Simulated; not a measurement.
**Vibrations at H_i in Al2O3 (R-3c)**

Which modes are local to H_i in Al2O3 (R-3c), and how do they shift with mass?

Main program and level: unnamed code; plane-wave PAW DFT, LDA; finite-displacement force constants among the atoms nearest to a defect, the others at rest.

## 1. Starting point

The cell holds 81 atoms: 32 Al, 48 O and 1 H. Cell: a = 10.183 Å, b = 10.183 Å, c = 10.183 Å, α = 55.3°, β = 55.3°, γ = 55.3°. It derives from Al2O3 (space group R-3c). Nearest the centre at fractional (0.731, 0.199, 0.496): O49 at 1.02 Å, H81 at 1.44 Å, Al54 at 1.54 Å, Al41 at 1.72 Å, O80 at 1.81 Å, O58 at 1.83 Å, O46 at 2.24 Å, Al53 at 2.26 Å. The cell carries charge +1.

The cell's shortest repeat is 9.5 Å.

## 2. Vibrational modes, charge +1

Forces under small displacements give the force constants. A mode that lives on the defect needs only the atoms around it, at up to six displacements each.

The 6 atoms nearest to the defect's light atom are displaced in turn, the others stay at rest.

The input, phon.qp1/input.yaml:

```yaml
crystal:
  lattice:
    - [4.72924171, 2.73042897, 8.59454117]
    - [-4.72924171, 2.73042897, 8.59454117]
    - [0.0, -5.46085795, 8.59454117]
  atoms:
    - { symbol: Al, position: [0.32384736053, 0.32267890126, 0.32461125833] }
    - { symbol: Al, position: [0.41663442385, 0.43311405395, 0.42466223989] }
[... 1 atom line left out ...]
    - { symbol: Al, position: [0.18005308188, 0.17418073574, 0.17629074182] }
    - { symbol: O, position: [0.22288893779, 0.02771141565, 0.37672830541] }
[... 1 atom line left out ...]
    - { symbol: O, position: [0.03416277313, 0.37429081631, 0.22254128454] }
[... 3 atom lines left out ...]
    - { symbol: Al, position: [0.32480757954, 0.32357079397, 0.82406661155] }
[... 1 atom line left out ...]
    - { symbol: Al, position: [0.07530370989, 0.07291145513, 0.57585624656] }
[... 2 atom lines left out ...]
    - { symbol: O, position: [0.47436277599, 0.12404188472, 0.77676202516] }
[... 1 atom line left out ...]
    - { symbol: O, position: [0.37622090256, 0.22131800196, 0.53060812678] }
[... 1 atom line left out ...]
    - { symbol: O, position: [0.27940935339, 0.47129161216, 0.62537552657] }
[... 5 atom lines left out ...]
    - { symbol: O, position: [0.47206675541, 0.62493319711, 0.27956552493] }
[... 2 atom lines left out ...]
    - { symbol: O, position: [0.1254748661, 0.77758627412, 0.47399429076] }
[... 7 atom lines left out ...]
    - { symbol: O, position: [0.02822596716, 0.87469957769, 0.72334199727] }
[... 3 atom lines left out ...]
    - { symbol: Al, position: [0.8379613311, 0.33186582344, 0.31783741299] }
    - { symbol: Al, position: [0.92888035183, 0.42725125937, 0.42951216527] }
[... 1 atom line left out ...]
    - { symbol: Al, position: [0.67472369963, 0.17646049782, 0.17350212021] }
    - { symbol: O, position: [0.71689072149, 0.03976390288, 0.37837393079] }
    - { symbol: O, position: [0.97076575526, 0.12751257088, 0.2805315152] }
    - { symbol: O, position: [0.52783000912, 0.37490930662, 0.22308250476] }
    - { symbol: O, position: [0.8743288277, 0.22161317907, 0.03065414063] }
    - { symbol: O, position: [0.63268994679, 0.28288243183, 0.45264062778] }
    - { symbol: O, position: [0.78053944281, 0.47223328523, 0.12593229149] }
[... 2 atom lines left out ...]
    - { symbol: Al, position: [0.56458664659, 0.06108867758, 0.59083928356] }
    - { symbol: Al, position: [0.68152986463, 0.16961388274, 0.68249730524] }
    - { symbol: O, position: [0.72348875201, 0.02502960984, 0.87902598758] }
[... 1 atom line left out ...]
    - { symbol: O, position: [0.53162726595, 0.37209875743, 0.71727858816] }
    - { symbol: O, position: [0.87534280425, 0.22261544511, 0.52887063293] }
[... 1 atom line left out ...]
    - { symbol: O, position: [0.77882352497, 0.4715719401, 0.62698339822] }
[... 1 atom line left out ...]
    - { symbol: Al, position: [0.92792009732, 0.92608483557, 0.42838710897] }
[... 1 atom line left out ...]
    - { symbol: Al, position: [0.67632029805, 0.67696643154, 0.17691788051] }
    - { symbol: O, position: [0.72498694298, 0.52853160397, 0.37508786816] }
[... 5 atom lines left out ...]
    - { symbol: Al, position: [0.8255641388, 0.82151243179, 0.82672532084] }
[... 1 atom line left out ...]
    - { symbol: Al, position: [0.57488721366, 0.57305013016, 0.57492370571] }
[... 3 atom lines left out ...]
    - { symbol: O, position: [0.52676711022, 0.86747818757, 0.72977052662] }
[... 2 atom lines left out ...]
    - { symbol: O, position: [0.77550108057, 0.97412179469, 0.62689689934] }
    - { symbol: H, position: [0.68354924055, 0.2164195269, 0.37716543198] }
  host:
    repeats: [2, 2, 2]
    atoms:
      - { symbol: Al, position: [0.6479746, 0.6479746, 0.6479746] }
      - { symbol: Al, position: [0.8520254, 0.8520254, 0.8520254] }
      # ... 8 more atoms of the perfect host
total_charge: 1
basis:
  ecutwfc: 420
  xc_grid: 2
hamiltonian:
  xc: lda
kpoints:
  mp_grid: { grid: [1, 1, 1] }
scf:
  occupations: { method: fermi_dirac, width: 0.01 }
  max_iter: 60
output: {}
checkpoint:
  read: "../qp1.relax_smeared.run"
  write: "../phon.qp1.run"
  compress: false
  write_wavefunctions: false
  write_every: 100000
phonons:
  supercell: [1, 1, 1]
  displaced_sites: [40, 44, 46, 48, 52, 80]
```

Started as:

```
$ dft run input.yaml --threads 4 --pin off --max-ram 7536MiB --backend cpu --events-out ev --progress --plain --runs-dir out
```

Numbers of over 12 decimals in the logs are rounded to 6 here.

The program printed:

```text
[... repeated set-up lines and file paths are left out, and long positions are rounded to six places ...]
Engine: dft, x86_64-unknown-linux-gnu
Pseudopotentials: kind: paw
Pseudopotential: Al, paw, valence charge 3, recommended cutoff 420 eV (normal), Al.paw
Pseudopotential: O, paw, valence charge 6, recommended cutoff 420 eV (normal), O.paw
Pseudopotential: H, paw, valence charge 1, recommended cutoff 420 eV (normal), H.paw
Functional definition: SPW92
  exchange = slater_x
  correlation = pw_c
Crystal: 81 atoms, lattice volume = 665.881 Å³
Basis set: ecut = 420 eV, 12965 PW (Γ), exchange–correlation on 144×144×144 points (8 copies of the dense FFT grid, shifted against one another)
Bands: 273, of which v1, the nominal top of the filled ones, is band 192 counted from 1 (191 counted from 0)
Symmetry: 1 space group operations
k-points: 1
Non-local potential: Al, projectors of the file, l = 0: 2, l = 1: 2, l = 2: 1
Non-local potential: O, projectors of the file, l = 0: 2, l = 1: 2, l = 2: 1
Non-local potential: H, projectors of the file, l = 0: 2, l = 1: 1
PAW form: soft (Blöchl's): semilocal exchange-correlation on the pseudo side does not see the compensation charge
PAW frozen core: Al, regenerated for the run's functional, and the local potential with it (the file was generated under x = pbe(κ = 0.804, μ = 0.219515), c = pbe(β = 0.066725))
PAW frozen core: O, regenerated for the run's functional, and the local potential with it (the file was generated under x = pbe(κ = 0.804, μ = 0.219515), c = pbe(β = 0.066725))
PAW one-centre angular grid: Al, 110 points (default); XC on 64 Gauss nodes
PAW one-centre angular grid: O, 110 points (default); XC on 64 Gauss nodes
PAW one-centre angular grid: H, 110 points (default); XC on 64 Gauss nodes
Initial density: read from a saved state, or passed on in memory by an earlier SCF of this step, an earlier step, the calling program or the single point that the run made first
Initial wavefunctions: those read from a saved state, or passed on in memory by an earlier step or the calling program
Functional: x = slater, c = lda
iter 1 solved again at ethr=4.29e-12 eV; its pass at ethr=3.10e-3 eV (dr2=1.65e-8 eV) is discarded
SCF iter   1: F=—  HF=-43223.371502 eV  |F-HF|=—  |Δ(HF+E_count)|=         —  Δρ=1.73e-6  dr2=1.63e-8  ethr=4.29e-12  ⟨swp⟩=2.0  Hψ=759  notcnv=0
preconditioner: auto → Resta (q_TF=auto, 2.489 Å⁻¹)  ε∞=3.6  [insulator: Δε(μ)=6.347 eV  Ē_g=17.590 eV  σ=0.010 eV  W_gap=1.00  n_scr=174 (ndim 8)  ℏωp=28.2 eV  f_vac=0.000  D(μ)=0.00/eV (n_scr^D=0)  ε∞_Penn≈3.6]
SCF iter   2: F=—  HF=-43223.371502 eV  |F-HF|=—  |Δ(HF+E_count)|=   4.02e-9  Δρ=5.74e-7  dr2=2.38e-9  ethr=4.24e-12  ⟨swp⟩=2.0  Hψ=465  notcnv=0
SCF iter   3: F=—  HF=-43223.371502 eV  |F-HF|=—  |Δ(HF+E_count)|=  4.66e-10  Δρ=3.21e-7  dr2=9.02e-10  ethr=1.00e-12  ⟨swp⟩=1.0  Hψ=273  notcnv=0
SCF iter   4: F=—  HF=-43223.371502 eV  |F-HF|=—  |Δ(HF+E_count)|=  2.76e-10  Δρ=1.11e-7  dr2=6.54e-11  ethr=1.00e-12  ⟨swp⟩=1.0  Hψ=273  notcnv=0
SCF iter   5: F=-43223.371502 eV  HF=-43223.371502 eV  |F-HF|=2.18e-11  |Δ(HF+E_count)|=  2.18e-11  Δρ=2.40e-8  dr2=2.62e-12  ethr=1.00e-12  ⟨swp⟩=4.0  Hψ=730  notcnv=0
SCF 1 converged in 5 iterations: F = -43223.371502 eV  dr2 = 2.62e-12
[...]
SCF 2 converged in 8 iterations: F = -43223.371443 eV  dr2 = 1.93e-12
[...]
SCF 3 converged in 4 iterations: F = -43223.371442 eV  dr2 = 6.95e-13
[...]
SCF 4 converged in 8 iterations: F = -43223.371442 eV  dr2 = 2.12e-12
[...]
SCF 5 converged in 4 iterations: F = -43223.371442 eV  dr2 = 7.55e-13
[...]
SCF 6 converged in 8 iterations: F = -43223.371450 eV  dr2 = 2.33e-12
[...]
SCF 7 converged in 4 iterations: F = -43223.371446 eV  dr2 = 7.02e-13
[...]
SCF 8 converged in 8 iterations: F = -43223.371432 eV  dr2 = 1.91e-12
[...]
SCF 9 converged in 4 iterations: F = -43223.371440 eV  dr2 = 9.75e-13
[...]
SCF 10 converged in 8 iterations: F = -43223.371428 eV  dr2 = 2.02e-12
[...]
SCF 11 converged in 4 iterations: F = -43223.371396 eV  dr2 = 7.79e-13
[...]
SCF 12 converged in 8 iterations: F = -43223.371446 eV  dr2 = 1.36e-12
[...]
SCF 13 converged in 3 iterations: F = -43223.371443 eV  dr2 = 3.41e-12
[...]
SCF 14 converged in 8 iterations: F = -43223.371430 eV  dr2 = 2.73e-12
[...]
SCF 33 converged in 4 iterations: F = -43223.371432 eV  dr2 = 6.85e-13
[...]
SCF 34 converged in 8 iterations: F = -43223.371438 eV  dr2 = 2.14e-12
[...]
SCF 35 converged in 3 iterations: F = -43223.371430 eV  dr2 = 6.12e-12
[...]
SCF 36 converged in 8 iterations: F = -43223.371420 eV  dr2 = 2.24e-12
[...]
SCF 37 converged in 3 iterations: F = -43223.371423 eV  dr2 = 4.10e-12
SCF converged after 5 iterations
Free energy (F): -43223.371502 eV
Harris-Foulkes:  -43223.371502 eV  (|F-HF|=2.18e-11)
Internal energy: -43223.371502 eV  (E = F + TS)
E sigma→0 (E₀):  -43223.371502 eV
Fermi energy:    10.881614 eV
--- Per-component energies (eV) ---
  E_band       = 497.683356
  E_kinetic    = 9447.650982
  E_local      = -15679.977342  (includes V_loc(G=0)·N_el)
  E_nonlocal   = 2714.804791
  E_hartree    = 5751.559519
  E_xc         = -4841.472038
  E_vxc        = -5547.225162  (∫ρ·V_xc dr)
  E_paw        = -21289.161334  (= ΣΔE_a)
  E_vpaw       = -1940.812095  (= ΣTr[D̂ρ^β])
  E_aug_tail   = 0.123153  (compensation charges beyond the density's cutoff)
  E_ewald      = -19333.334393
  E_core_change = 6.435160  (= ΣΔE_core)
  E_smearing   = -0.000000  (= −TS)
  E_closure    = -0.000000  (closes the sum)
  E_deformation_potential = 19.160220  (in the stress; not in F)
  Σ components = -43223.371502   (vs F -43223.371502, Δ=0.00e0)
--- Forces (eV/Å), atoms counted from 1 ---
  atom   1  Al     0.00153284     0.00023456     0.00132650
  atom   2  Al     0.00282593     0.00129097    -0.00246685
  [... 38 atoms left out ...]
  atom  41  Al    -0.00087326     0.00167998    -0.00050131
  [... 3 atoms left out ...]
  atom  45  O      0.00115175    -0.00161659    -0.00096765
  atom  46  O     -0.00052439     0.00005620     0.00076553
  [... 2 atoms left out ...]
  atom  49  O      0.00277180     0.00250218    -0.00230393
  [... 3 atoms left out ...]
  atom  53  Al    -0.00152781     0.00638419     0.00055874
  atom  54  Al    -0.00056187     0.00090893    -0.00141501
  [... 3 atoms left out ...]
  atom  58  O      0.00001054    -0.00095952     0.00036590
  [... 3 atoms left out ...]
  atom  62  Al    -0.00119384     0.00099684    -0.00110665
  [... 17 atoms left out ...]
  atom  80  O      0.00048740    -0.00057120     0.00055077
  atom  81  H     -0.00325572    -0.00938637     0.00083717
  max |Σ_I F_I| component: 1.70e-7 eV/Å
--- Band table (eV) ---
  k-point 0: bands = ["-12.0774", "-11.2728", "-10.4420", "-10.3661", [... 265 left out ...] "20.6591", "20.6900", "20.7460", "20.7597"]
--- Phonons: 36 displaced members + reference (amplitude 0.0025 Å, Σ member SCF iterations 212) ---
  symmetry images taken by strict's conditions (phonons.symmetry_images: auto; settled by no image being taken that strict refuses)
  force constants formed among 6 of 81 sites (Al 40, O 44, O 46, O 48, Al 52, H 80); the other 75 at rest. The modes move the named sites alone.
  the frequencies, the zero-point energy and the sums are of the block with the acoustic sum rule laid on its rows. Row sums over every site: 1.1e-4 eV/Å² at the most
  transpose residual: 2.0e-4 eV/Å²
  largest component of a force at the reference: 9.4e-3 eV/Å on a named site, 3.0e-3 eV/Å on a site at rest
  frequencies among the named sites at Γ of the cell (cm⁻¹): 351.34 379.49 398.72 404.29 436.11 458.44 465.52 478.79 482.79 505.82 535.15 561.42 604.52 638.43 658.16 961.35 1318.79 2768.62
  unstable modes among the named sites: 0
  frequencies as built, with no sum rule (cm⁻¹): 351.34 379.49 398.72 404.29 436.11 458.44 465.52 478.79 482.79 505.82 535.15 561.42 604.52 638.43 658.16 961.35 1318.80 2768.62
  zero-point energy: 0.769182 eV/cell   skipped modes (ω ≤ 0): 0
  not written: the harmonic force-constant file, the file of eigenvectors (these modes' are written with the force constants), the density of states and the dispersion, which are of every site
```

Wall time 43 s (4 threads of AMD EPYC 9R45, shared host); peak memory 0.95 GiB; 2.6 min of CPU time.

Frequencies (cm⁻¹): 351, 379, 399, 404, 436, 458, 466, 479, 483, 506, 535, 561, 605, 638, 658, 961, 1319, 2769.

The highest modes, neighbours within 0.3 cm⁻¹ together, with the atoms that hold the largest share of the mass-weighted motion:

| mode (cm⁻¹) | modes | mostly on | share |
| --- | --- | --- | --- |
| 2769 | 1 | H81 | 0.94 |
| 1319 | 1 | H81 | 0.96 |
| 961 | 1 | H81 | 0.84 |
| 658 | 1 | 2 O atoms | 0.89 |
| 638 | 1 | 3 O atoms | 0.92 |
| 605 | 1 | 3 O atoms | 0.52 |
| 561 | 1 | O47 | 0.90 |
| 535 | 1 | O45 | 0.71 |
| 506 | 1 | 3 O atoms | 0.70 |
| 483 | 1 | 2 O atoms | 0.56 |
| 479 | 1 | Al41 | 0.83 |
| 466 | 1 | Al41 | 0.66 |

Displacements in the mode at 2769 cm⁻¹, the longest set to 1:

```csv
atom,x,y,z
H81,0.50,0.43,-0.75
O49,-0.03,-0.02,0.05
```

The same force constants with one atom's mass changed (harmonic; one of equivalent atoms and modes; a selection: the three modes with most weight on each atom were tried, and rows pass where the shift fits the atom's share). 0.113 u is the muon, whose zero-point motion makes the harmonic value poor.

```csv
atom,mass (u),new mass (u),mode (cm⁻¹),with the new mass (cm⁻¹),old over new
H81,1.008,0.113,2769,8034,0.345
H81,1.008,0.113,1319,3872,0.341
H81,1.008,2.014,2769,2018,1.372
H81,1.008,2.014,1319,953,1.384
H81,1.008,2.014,961,746,1.289
H81,1.008,3.016,2769,1698,1.630
H81,1.008,3.016,1319,800,1.648
O45,15.999,17.999,658,648,1.017
O45,15.999,17.999,535,515,1.038
O49,15.999,17.999,506,490,1.032
O49,15.999,17.999,380,373,1.019
O49,15.999,17.999,351,342,1.027
```

## 3. Outcome

| Property | Result |
| --- | --- |
| atoms displaced | 6 |
| highest modes | 2769, 1319, 961, 658 cm⁻¹ |
| highest mode lies on | H81, share 0.94 |

What this shows: The highest mode among the displaced atoms lies at 2769 cm⁻¹, with a share of 0.94 on H81. More than 3 % above the host's highest zone-centre mode (899 cm⁻¹, from a linear-response run of the host's unit cell, which may be at another functional or a lower cutoff, so it is good to some per cent) lie 2769 cm⁻¹ (H81), 1319 cm⁻¹ (H81), 961 cm⁻¹ (H81). A mode above the host's spectrum can't spread into the crystal, and holding atoms can only lower the highest mode, so that one is local unless the host has higher modes off the zone centre. In the relaxed cell the nearest neighbours of H81 are O49 at 1.03 Å, O45 at 1.62 Å and Al53 at 1.99 Å. Deuterium moves the 2769 cm⁻¹ mode to 2018 cm⁻¹, a ratio of 1.372 against √2 = 1.414 for a hydrogen on a fixed wall. These values are harmonic: anharmonicity lowers a free stretch of hydrogen by some per cent, and for hydrogen in a short hydrogen bond or a bridge it is much larger. Limits: harmonic modes at zero temperature, the far atoms held, one cell of 81 atoms sampled at the zone centre, and LDA's own bond lengths, which move frequencies by a few per cent.

[Logs are printed without paths, hosts, clocks, repeated set-up lines and the standing remarks that a program may print on its own settings, such as how far it seeks lower states.]

[Hosts, paths, dates, database ids (printed as entryN), source tags and the programs' standing remarks are cut or masked in the printed files.]

[For some hosts the program warned that the k-mesh of the response run may be too coarse for force constants and the static dielectric constant; such warnings are not shown here.]
